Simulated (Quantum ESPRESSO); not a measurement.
Entries from a set of simulations; values are calculated unless marked as measured.

**Bands by layer and vacuum level of monolayer T-MgBr2**

The cell holds 3 atoms: 2 Br and 1 Mg. Cell: a = 3.810 Å, b = 3.810 Å, c = 18.130 Å, α = 90.0°, β = 90.0°, γ = 120.0°. It derives from MgBr2. How the cell was made: sheets cut from a layered crystal; 1 sheet; biaxial strain (%): 0.; then relaxed. Regions: L1, 1 atom (1 Br); L2, 1 atom (1 Mg); L3, 1 atom (1 Br). Vacuum lies along c.

| Quantity | Value |
| --- | --- |
| method | DFT, PBEsol, plane waves, ultrasoft GBRV pseudopotentials, scalar-relativistic |
| program | Quantum ESPRESSO 7.5 |
| settings of one run | cutoff 544.2 eV, 12×12×1 k-mesh, fd occupations, smearing width 0.02 eV, gbrv-pbesol-1.5, 20 bands, spectral half width 0.08 eV, supercell matrix ([1, 0, 0], [0, 1, 0], [0, 0, 1]), primitive lattice ([3.81, 0.0, 0.0], [-1.905, 3.299555, 0.0], [0.0, 0.0, 18.13]) Å, weights of the smooth orbitals' plane-wave coefficients, renormalised |
| notes | The affinity uses the Kohn–Sham gap, which is too small, so the true affinity is lower and the true ionisation potential usually higher. |
| ionisation potential | 7.35 eV |
| electron affinity (Kohn–Sham) | 2.50 eV |

The valence top of monolayer T-MgBr2 lies 7.35 eV below the vacuum and the lowest empty level 2.50 eV. The gap on the path is direct at Γ.

Wall times in the study that this comes from, which may hold more runs than are used here (MgBr2, 3 atoms, cutoff 544.2 eV), on shared hosts:

| program | run | level | k-mesh | hardware | wall time |
| --- | --- | --- | --- | --- | --- |
| Quantum ESPRESSO's pw.x | relaxation of atoms | PBEsol+D3(BJ) | 6×6×1 | 4 MPI ranks of Intel Xeon at 2.70GHz | 1.7 min |
| Quantum ESPRESSO's pw.x | SCF | PBEsol | 12×12×1 | 4 MPI ranks of Intel Xeon at 2.70GHz | 35 s |
| Quantum ESPRESSO's pp.x and average.x | post-processing | PBEsol | 12×12×1 | 1 thread of Intel Xeon at 2.70GHz | 4.3 s |
| Quantum ESPRESSO's pw.x | bands at fixed density | PBEsol | – | 4 MPI ranks of Intel Xeon at 2.70GHz | 44 s |

Each time is that of one step. Some steps read the files of earlier runs, which need not all be listed here.

[Hosts, paths, dates, database ids (printed as entryN), source tags and the programs' standing remarks are cut or masked in the printed files.]

[Maps of the electrostatic potential energy from the unnamed code leave out the sawtooth potential of an applied field or a dipole correction, so their vacuum need not be flat; work functions include it.]
